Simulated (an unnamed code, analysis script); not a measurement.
# Easy axis and orbital moments of NiSF, part 2 of 3

Which way do the moments of NiSF point, and how firm is the answer?

unnamed code; PBE with U = 3 eV on Ni d (ortho-atomic projectors), PAW set soft_1.

So far. Step 2 (The collinear state): The run ends ferromagnetic, with a net moment of 0.999 μB a cell. Only this order was typed. The moments fell far under the 2 μB typed, which may or may not be the compound's spin state. Step 3 (Denser mesh): The run ends ferromagnetic, with a net moment of 1.06 μB a cell, against 0.999 μB on the first mesh.

**4. Moments along [001], mesh 8×6×4**

Level of this step: unnamed-code DFT on spinors with self-consistent spin-orbit coupling, moments typed along an axis; PBE+U, PAW set soft_1; PAW set soft_1 (unnamed code).

Spin–orbit coupling ties the moments to the lattice. One self-consistent run is made for each direction, alike in all else, and the energies are subtracted.

Input file input.yaml:

```yaml
crystal:
  lattice:
    - [3.121949, 0.0, 0.0]
    - [0.0, 4.193341, 0.0]
    - [0.0, 0.0, 7.401806]
  atoms:
    - { symbol: Ni, position: [0.5, 0.0, 0.8787434], spin: 0.44, spin_axis: [0.0, 0.0, 1.0] }
    - { symbol: Ni, position: [0.0, 0.5, 0.1212566], spin: 0.44, spin_axis: [0.0, 0.0, 1.0] }
    - { symbol: S, position: [0.5, 0.5, 0.92950143] }
    - { symbol: S, position: [0.0, 0.0, 0.07049857] }
    - { symbol: F, position: [0.0, 0.0, 0.66595786] }
    - { symbol: F, position: [0.5, 0.5, 0.33404214] }
kpoints:
  mp_grid: { grid: [8, 6, 4] }
hamiltonian:
  xc: pbe
  hubbard:
    projectors: ortho-atomic
    sites: [{ species: Ni, l: d, u_eff: 3.0 }]
  pseudopotentials: { kind: paw_fr, paw: { folder: soft_1 } }
scf:
  occupations: { method: fermi_dirac, width: 0.05 }
  max_iter: 120
  convergence: { dr2_threshold: 1.0e-08 }
basis:
  ecutwfc: 420.0
magnetization:
  noncollinear: true
  spin_orbit: true
output:
  hubbard: { sites: [{ species: Ni, l: d }] }
```

The run is started by

```
$ dft run input.yaml --threads 1 --pin off --max-ram 2048MiB --backend cpu --events-out ev --progress --plain --runs-dir out
```

Numbers of over 12 decimals in the logs are rounded to 6 here.

The program printed:

```text
[...]
Crystal: 6 atoms, lattice volume = 96.900 Å³
Basis set: ecut = 420 eV, 1877 PW (Γ)
Bands: 76, of which v1, the nominal top of the filled ones, is band 62 counted from 1 (61 counted from 0)
Symmetry: 4 space group operations + 4 with time reversal
[...]
k-points: 60 of 192 (time reversal used)
Projection manifold: j_resolved (fully-relativistic pseudo-atomic orbitals)
[...]
Starting moments: Σ|m| = 0.88 μB on 2 of 6 sites
[...]
SCF iter   1: F=—  HF=-15177.692895 eV  |F-HF|=—  |Δ(HF+E_count)|=         —  Δρ=6.97e-1  dr2=7.69e2  dr2_m=7.47e-1  ethr=3.10e-3  |M|=1.00e-1 ∫|m|=1.01e-1 μB  |m|>n=0.0e0 m-floor=0.0e0 τ_xc=0.0e0 mc-row=0.0e0  β_m=0.30  ⟨swp⟩=12.8  Hψ=30740  notcnv=0  defer=32
[...]
SCF iter  15: F=—  HF=-15096.073716 eV  |F-HF|=—  |Δ(HF+E_count)|=   2.38e-3  Δρ=1.37e-3  dr2=5.47e-4  dr2_m=4.23e-4  ethr=5.79e-8  |M|=7.73e-1 ∫|m|=8.78e-1 μB  |m|>n=0.0e0 m-floor=0.0e0 τ_xc=5.1e-4 mc-row=0.0e0  β_m=0.30  ⟨swp⟩=2.3  Hψ=8368  notcnv=0  defer=292
[...]
spin-set hold released at iteration 15 (site moments' squared step at or under half its running peak, from the soft ceiling on): the magnetisation degrees of freedom join the quasi-Newton model from the next iteration; the mixer history was flushed
SCF iter  16: F=—  HF=-15096.076070 eV  |F-HF|=—  |Δ(HF+E_count)|=   2.35e-3  Δρ=1.80e-3  dr2=6.41e-4  dr2_m=7.24e-4  ethr=5.79e-8  |M|=7.79e-1 ∫|m|=8.89e-1 μB  |m|>n=0.0e0 m-floor=0.0e0 τ_xc=5.2e-4 mc-row=0.0e0  β_m=0.65  ⟨swp⟩=3.0  Hψ=10313  notcnv=0  defer=292
[...]
SCF iter  28: F=-15096.082620 eV  HF=-15096.082620 eV  |F-HF|=1.35e-9  |Δ(HF+E_count)|=   5.57e-9  Δρ=1.65e-6  dr2=2.34e-9  dr2_m=5.21e-10  ethr=1.61e-11  |M|=8.83e-1 ∫|m|=1.05e0 μB  |m|>n=0.0e0 m-floor=0.0e0 τ_xc=8.6e-4 mc-row=0.0e0  ⟨swp⟩=12.8  Hψ=17679  notcnv=0
SCF 1 converged in 28 iterations: F = -15096.082620 eV  dr2 = 2.34e-9
[...]
SCF converged after 28 iterations
Magnetization: |M| = 0.8830 μB,  M = (+0.0000, +0.0000, +0.8830) μB
Absolute magnetization: 1.0488 μB (∫|m|, with the PAW one-centre terms)
  site 0: m = (-0.0000, +0.0000, +0.3792) μB, |m| = 0.3792 μB  (R = 0.87 Å)
  site 1: m = (+0.0000, +0.0000, +0.3792) μB, |m| = 0.3792 μB  (R = 0.87 Å)
  site 2: m = (+0.0000, -0.0000, -0.0134) μB, |m| = 0.0134 μB  (R = 0.87 Å)
  site 3: m = (+0.0000, +0.0000, -0.0134) μB, |m| = 0.0134 μB  (R = 0.87 Å)
  site 4: m = (-0.0000, +0.0000, +0.0693) μB, |m| = 0.0693 μB  (R = 0.91 Å)
  site 5: m = (+0.0000, -0.0000, +0.0693) μB, |m| = 0.0693 μB  (R = 0.91 Å)
Free energy (F): -15096.082620 eV
[...]
Internal energy: -15096.055907 eV  (E = F + TS)
E sigma→0 (E₀):  -15096.069263 eV
Entropy (-TS):   -0.026713 eV (-4.452 meV/atom)
Fermi energy:    4.967877 eV
[...]
--- Hubbard shell moments (per corrected site; Tr N, ν in electrons; μ in μ_B) ---
  shell 0: Tr N=8.7379  μ_S=(+0.0000, +0.0000, +0.3571)  μ_L=(+0.0000, -0.0000, +0.0184)  μ=(+0.0000, -0.0000, +0.3755)  ν=0.0335 along (+0.000, +0.000, +1.000)
  shell 1: Tr N=8.7379  μ_S=(-0.0000, -0.0000, +0.3571)  μ_L=(-0.0000, +0.0000, +0.0184)  μ=(-0.0000, +0.0000, +0.3755)  ν=0.0335 along (-0.000, +0.000, +1.000)
--- Band table (eV; the first three rows and the last of 60) ---
  k-point 0: bands = [... 58 lower, 3.8784, 4.1678, 4.2212, 4.3127, 4.3352, 4.4957, 5.1525, 6.0254, ... 10 higher]
  k-point 1: bands = [... 58 lower, 3.9245, 4.0985, 4.2783, 4.2915, 4.3128, 4.5555, 5.1586, 6.0294, ... 10 higher]
  k-point 2: bands = [... 58 lower, 3.9737, 4.0517, 4.2667, 4.2854, 4.3187, 4.5966, 5.1646, 6.0334, ... 10 higher]
  k-point 59: bands = [... 58 lower, 3.4752, 3.4752, 4.9410, 4.9410, 5.8008, 5.8008, 6.6864, 6.6864, ... 10 higher]
Occupation matrices written to <dir>
--- Occupation matrices: 2 shells (run DFT+U table (ortho-atomic); ε = 1.19e-2) ---
  Ni0 d_3D: site group C2v (mm2)
  Ni0 d_3D spinor Tr n = 8.7379  λ = 0.545 0.739 0.801 0.833 0.964 0.969 0.969 0.971 0.972 0.974  [xz 1.00 E1/2(1.00) | x2-y2 0.76 E1/2(1.00) | x2-y2 0.79 E1/2(1.00) | xz 1.00 E1/2(1.00) | 6× xy 0.33 E1/2(1.00)]
  Ni1 d_3D: site group C2v (mm2)
[...]
Tr n, λ and their labels are of the run-group-symmetrised matrices; stabiliser: 8 of 16 elements of G0×{1,Θ} (closed), max defect 1.3e-15 at τ = 2.5e-3
```

Elapsed: 5.8 min, on 1 thread of Arm Neoverse V2, shared host; peak memory 1.2 GiB.

It ends ferromagnetic, with 0.379 μB on the largest site. The orbital moment of Ni no. 1 has a size of 0.018 μB.

Orbital moment of the d or f shell by atom:

| atom | x (μB) | y (μB) | z (μB) | size |
| --- | --- | --- | --- | --- |
| Ni1 | 0.0000 | 0.0000 | 0.0184 | 0.0184 |
| Ni2 | 0.0000 | 0.0000 | 0.0184 | 0.0184 |

**5. Moments along [100], mesh 8×6×4**

input.yaml, as its differences from that of step 4:

```diff
@@ -6,4 +6,4 @@
   atoms:
-    - { symbol: Ni, position: [0.5, 0.0, 0.8787434], spin: 0.44, spin_axis: [0.0, 0.0, 1.0] }
-    - { symbol: Ni, position: [0.0, 0.5, 0.1212566], spin: 0.44, spin_axis: [0.0, 0.0, 1.0] }
+    - { symbol: Ni, position: [0.5, 0.0, 0.8787434], spin: 0.44, spin_axis: [1.0, 0.0, 0.0] }
+    - { symbol: Ni, position: [0.0, 0.5, 0.1212566], spin: 0.44, spin_axis: [1.0, 0.0, 0.0] }
     - { symbol: S, position: [0.5, 0.5, 0.92950143] }
```

The program printed:

```text
[...]
Crystal: 6 atoms, lattice volume = 96.900 Å³
Basis set: ecut = 420 eV, 1877 PW (Γ)
Bands: 76, of which v1, the nominal top of the filled ones, is band 62 counted from 1 (61 counted from 0)
Symmetry: 4 space group operations + 4 with time reversal
[...]
k-points: 60 of 192 (time reversal used)
Projection manifold: j_resolved (fully-relativistic pseudo-atomic orbitals)
[...]
k-point 2: bands = [... 58 lower, 3.9739, 4.0508, 4.2665, 4.2850, 4.3182, 4.5961, 5.1638, 6.0342, ... 10 higher]
  k-point 59: bands = [... 58 lower, 3.4759, 3.4759, 4.9403, 4.9403, 5.8019, 5.8019, 6.6861, 6.6861, ... 10 higher]
Occupation matrices written to <dir>
--- Occupation matrices: 2 shells (run DFT+U table (ortho-atomic); ε = 1.99e-2) ---
  Ni0 d_3D: site group C2v (mm2)
[...]
Ni1 d_3D: site group C2v (mm2)
[...]
[key lines of the parts left out:]
SCF converged after 28 iterations
Magnetization: |M| = 0.8842 μB,  M = (+0.8842, +0.0000, +0.0000) μB
Free energy (F): -15096.082611 eV
Fermi energy:    4.968219 eV
```

Wall time 5.8 min (1 thread); peak memory 1.2 GiB.

It ends ferromagnetic, with 0.379 μB on the largest site, 0.00861 meV from the first direction. The orbital moment of Ni no. 1 has a size of 0.014 μB.

**6. Moments along [010], mesh 8×6×4**

input.yaml, as its differences from that of step 5:

```diff
@@ -6,4 +6,4 @@
   atoms:
-    - { symbol: Ni, position: [0.5, 0.0, 0.8787434], spin: 0.44, spin_axis: [1.0, 0.0, 0.0] }
-    - { symbol: Ni, position: [0.0, 0.5, 0.1212566], spin: 0.44, spin_axis: [1.0, 0.0, 0.0] }
+    - { symbol: Ni, position: [0.5, 0.0, 0.8787434], spin: 0.44, spin_axis: [0.0, 1.0, 0.0] }
+    - { symbol: Ni, position: [0.0, 0.5, 0.1212566], spin: 0.44, spin_axis: [0.0, 1.0, 0.0] }
     - { symbol: S, position: [0.5, 0.5, 0.92950143] }
```

The program printed:

```text
[...]
Crystal: 6 atoms, lattice volume = 96.900 Å³
Basis set: ecut = 420 eV, 1877 PW (Γ)
Bands: 76, of which v1, the nominal top of the filled ones, is band 62 counted from 1 (61 counted from 0)
Symmetry: 4 space group operations + 4 with time reversal
[...]
k-points: 60 of 192 (time reversal used)
Projection manifold: j_resolved (fully-relativistic pseudo-atomic orbitals)
[...]
k-point 2: bands = [... 58 lower, 3.9735, 4.0527, 4.2670, 4.2852, 4.3177, 4.5975, 5.1646, 6.0330, ... 10 higher]
  k-point 59: bands = [... 58 lower, 3.4753, 3.4753, 4.9410, 4.9410, 5.8003, 5.8003, 6.6855, 6.6855, ... 10 higher]
Occupation matrices written to <dir>
--- Occupation matrices: 2 shells (run DFT+U table (ortho-atomic); ε = 1.53e-3) ---
  Ni0 d_3D: site group C2v (mm2)
[...]
Ni1 d_3D: site group C2v (mm2)
[...]
[key lines of the parts left out:]
SCF converged after 26 iterations
Magnetization: |M| = 0.8873 μB,  M = (-0.0000, +0.8873, +0.0000) μB
Free energy (F): -15096.082638 eV
Fermi energy:    4.968352 eV
```

Run time: 5.6 min. Hardware: 1 thread; peak memory 1.2 GiB.

It ends ferromagnetic, with 0.380 μB on the largest site, -0.0181 meV from the first direction. The orbital moment of Ni no. 1 has a size of 0.033 μB.

**7. Moments along [001], mesh 12×9×5**

The anisotropy is a small difference of large sums over k, so the mesh is changed to 12×9×5.

input.yaml, the sections that differ from step 6:

```yaml
crystal:
  lattice:
    - [3.121949, 0.0, 0.0]
    - [0.0, 4.193341, 0.0]
    - [0.0, 0.0, 7.401806]
  atoms:
    - { symbol: Ni, position: [0.5, 0.0, 0.8787434], spin: 0.44, spin_axis: [0.0, 0.0, 1.0] }
    - { symbol: Ni, position: [0.0, 0.5, 0.1212566], spin: 0.44, spin_axis: [0.0, 0.0, 1.0] }
    - { symbol: S, position: [0.5, 0.5, 0.92950143] }
    - { symbol: S, position: [0.0, 0.0, 0.07049857] }
    - { symbol: F, position: [0.0, 0.0, 0.66595786] }
    - { symbol: F, position: [0.5, 0.5, 0.33404214] }
kpoints:
  mp_grid: { grid: [12, 9, 5] }
# hamiltonian, scf, basis, magnetization, output: as in step 6
```

The program printed:

```text
[...]
Crystal: 6 atoms, lattice volume = 96.900 Å³
Basis set: ecut = 420 eV, 1877 PW (Γ)
Bands: 76, of which v1, the nominal top of the filled ones, is band 62 counted from 1 (61 counted from 0)
Symmetry: 4 space group operations + 4 with time reversal
[...]
k-points: 105 of 540 (time reversal used)
Projection manifold: j_resolved (fully-relativistic pseudo-atomic orbitals)
[...]
k-point 2: bands = [... 58 lower, 3.9817, 4.1025, 4.2511, 4.2527, 4.2821, 4.6163, 5.1197, 6.0778, ... 10 higher]
  k-point 104: bands = [... 58 lower, 3.5036, 3.5036, 4.9036, 4.9036, 5.8639, 5.8639, 6.5696, 6.5696, ... 10 higher]
Occupation matrices written to <dir>
--- Occupation matrices: 2 shells (run DFT+U table (ortho-atomic); ε = 1.48e-3) ---
  Ni0 d_3D: site group C2v (mm2)
[...]
Ni1 d_3D: site group C2v (mm2)
[...]
[key lines of the parts left out:]
SCF converged after 27 iterations
Magnetization: |M| = 1.0584 μB,  M = (+0.0000, +0.0000, +1.0584) μB
Free energy (F): -15096.067104 eV
Fermi energy:    4.972124 eV
```

It took 10 min on 1 thread; peak memory 1.7 GiB.

It ends ferromagnetic, with 0.438 μB on the largest site. The orbital moment of Ni no. 1 has a size of 0.019 μB.

**8. Force theorem on 12×9×5**

The force theorem adds spin–orbit coupling to the states of one collinear run, with charge and longitudinal magnetisation frozen, and gives all directions at once.

Input file input.yaml:

```yaml
crystal:
  lattice:
    - [3.121949, 0.0, 0.0]
    - [0.0, 4.193341, 0.0]
    - [0.0, 0.0, 7.401806]
  atoms:
    - { symbol: Ni, position: [0.5, 0.0, 0.8787434], spin: 0.44 }
    - { symbol: Ni, position: [0.0, 0.5, 0.1212566], spin: 0.44 }
    - { symbol: S, position: [0.5, 0.5, 0.92950143] }
    - { symbol: S, position: [0.0, 0.0, 0.07049857] }
    - { symbol: F, position: [0.0, 0.0, 0.66595786] }
    - { symbol: F, position: [0.5, 0.5, 0.33404214] }
magnetization:
  spin_polarized: true
kpoints:
  mp_grid: { grid: [12, 9, 5] }
hamiltonian:
  xc: pbe
  hubbard:
    projectors: ortho-atomic
    sites: [{ species: Ni, l: d, u_eff: 3.0 }]
  pseudopotentials: { kind: paw, paw: { folder: soft_1 } }
scf:
  occupations: { method: fermi_dirac, width: 0.05 }
  max_iter: 120
  convergence: { dr2_threshold: 1.0e-08 }
basis:
  ecutwfc: 420.0
output:
  eigenstates:
    nscf_kmesh: { grid: [12, 9, 5] }
    top_band: c57
    magnetocrystalline_anisotropy: { directions: [[0.0, 0.0, 1.0], [1.0, 0.0, 0.0], [0.0, 1.0, 0.0]] }
checkpoint:
  read: start
```

The program printed:

```text
Warning: checkpoint.read: spin seed differs: saved <digest>, current <digest>; the loaded state replaces the seed-built initial guess (but the starting_ns of a DFT+U solve that opens without the state's occupation matrices), so the run may converge into the producing seed's basin, or, where the symmetry group that follows from this deck's starting moments and starting_ns does not hold the saved magnetisation, lose th [...]
[...]
Crystal: 6 atoms, lattice volume = 96.900 Å³
Basis set: ecut = 420 eV, 1877 PW (Γ)
Bands: 38, of which v1, the nominal top of the filled ones, is band 31 counted from 1 (30 counted from 0)
Symmetry: 8 space group operations
[...]
k-points: 105 of 540
[...]
SCF iter   1: F=—  HF=-15095.430242 eV  |F-HF|=—  |Δ(HF+E_count)|=         —  Δρ=4.78e-6 (↑4.78e-6 ↓3.27e-6)  dr2=3.60e-8  dr2_m=1.35e-9  M=1.062 μB ∫|m|=1.220 μB  β_m=0.30  ethr=7.51e-6  ⟨swp⟩=2.9  Hψ=61190  notcnv=0
eigensolver tolerance schedule: the retry pair's looser diagonalisation over-reported the residual by 129220.05 of it (diagonalisation noise at an unbounded share of the residual, at the tolerance the schedule requests for it); recorded, not acted on — ethr = c·dr2/N_el stays at c = 1.0e-1
[...]
SCF iter   2: F=—  HF=-15095.430254 eV  |F-HF|=—  |Δ(HF+E_count)|=   1.20e-5  Δρ=7.03e-6 (↑6.15e-6 ↓7.03e-6)  dr2=1.15e-7  dr2_m=4.52e-10  M=1.062 μB ∫|m|=1.220 μB  β_m=0.30  ethr=5.81e-11  ⟨swp⟩=5.0  Hψ=28463  notcnv=0
SCF iter   3: F=-15095.430254 eV  HF=-15095.430254 eV  |F-HF|=6.14e-9  |Δ(HF+E_count)|=   1.48e-8  Δρ=1.65e-6 (↑1.65e-6 ↓1.34e-6)  dr2=7.07e-9  dr2_m=6.54e-11  M=1.062 μB ∫|m|=1.220 μB  ethr=1.61e-11  ⟨swp⟩=4.6  Hψ=26777  notcnv=0
SCF 1 converged in 3 iterations: F = -15095.430254 eV  dr2 = 7.07e-9
[...]
NSCF: frozen V_eff on 105 k-points
Magnetocrystalline anisotropy: 0 of 105 k-points coupled
Magnetocrystalline anisotropy: 64 of 105 k-points coupled
Magnetocrystalline anisotropy: 105 of 105 k-points coupled
SCF converged after 3 iterations
Magnetization: 1.0623 μB (31.5311 up, 30.4689 down)
Absolute magnetization: 1.2180 μB (∫|ρ↑−ρ↓|, with the PAW one-centre terms)
[...]
Per-site moments (μB) at R_I (Å): [(0.438921, 0.870282), (0.438921, 0.870282), (-0.00567915, 0.870282), (-0.00567915, 0.870282), (0.085128, 0.914714), (0.085128, 0.914714)]
Free energy (F): -15095.430254 eV
[...]
Internal energy: -15095.406810 eV  (E = F + TS)
E sigma→0 (E₀):  -15095.418532 eV
Entropy (-TS):   -0.023443 eV (-3.907 meV/atom)
Fermi energy:    4.970928 eV
[...]
--- Band table (eV; the first three rows and the last of 210) ---
  k-point 0 ↑: bands = [... 27 lower, 3.4351, 3.6987, 3.7477, 4.1580, 4.2924, 5.1074, 6.4819, 9.9616, ... 3 higher]
  k-point 1 ↑: bands = [... 27 lower, 3.4207, 3.6200, 3.7832, 4.2011, 4.2775, 5.1118, 6.4810, 9.9647, ... 3 higher]
  k-point 2 ↑: bands = [... 27 lower, 3.3964, 3.5177, 3.8415, 4.2497, 4.2503, 5.1189, 6.4797, 9.9706, ... 3 higher]
  k-point 104 ↓: bands = [... 27 lower, 2.5189, 3.5021, 3.5021, 5.8615, 5.8615, 6.8840, 6.8840, 12.7180, ... 3 higher]
Occupation matrices written to <dir>
```

The job ended after 3.4 min (1 thread; peak memory 1.2 GiB).

magnetocrystalline_anisotropy.tsv:

```text
# direction_x	direction_y	direction_z	energy_mev	energy_tetrahedra_mev	beyond_first_order_mev	atom_0_mev	atom_1_mev	atom_2_mev	atom_3_mev	atom_4_mev	atom_5_mev	orbital_0_along_direction_mub	orbital_1_along_direction_mub	orbital_2_along_direction_mub	orbital_3_along_direction_mub	orbital_4_along_direction_mub	orbital_5_along_direction_mub
# format = dft-magnetocrystalline-anisotropy/3
# nscf_kmesh_grid = 12 9 5
# nscf_kmesh_shift = 0 0 0
# n_bands = 88
# occupation_method = fermi_dirac
# smearing_width_ev = 0.05
# xc_rung = gga
# a1_ang = 3.12195 0 0
# a2_ang = 0 4.19334 0
# a3_ang = 0 0 7.40181
# atom = 0 Ni 0.5 0 0.878743
# atom = 1 Ni 0 0.5 0.121257
# atom = 2 S 0.5 0.5 0.929501
# atom = 3 S 0 0 0.0704986
# atom = 4 F 0 0 0.665958
# atom = 5 F 0.5 0.5 0.334042
# kernel_functional = own
# kernel_scale = 1.02222
# goldstone_residual = 0.0179017
# bands_end_over_fermi_ev = 35.5736
# easy_direction_run = 1
# easy_direction_tetrahedra = 1
0	0	1	0	0	0.00269748	0	0	0	0	0	0	0.0191114	0.0191114	-0.00121763	-0.00121763	1.14622e-06	1.14622e-06
1	0	0	-0.166589	-0.272095	0.00283068	-0.0832452	-0.0832452	0.00448883	0.00448883	-0.00440213	-0.00440213	0.0227807	0.0227807	-0.000549058	-0.000549058	2.65806e-05	2.65806e-05
0	1	0	0.0711004	0.0627311	0.00198557	0.00370895	0.00370895	0.0524604	0.0524604	-0.0160712	-0.0160712	0.0379784	0.0379784	0.00224101	0.00224101	-0.00289523	-0.00289523
```

[end of part 2 of 3]

[Logs and program files are shortened in this print: banners, set-up blocks, solver, clock and traceback lines can be left out without a mark of their own.]

[Logs are printed without paths, hosts, clocks, repeated set-up lines and the standing remarks that a program may print on its own settings, such as how far it seeks lower states.]

[Hosts, paths, dates, database ids (printed as entryN), source tags and the programs' standing remarks are cut or masked in the printed files.]
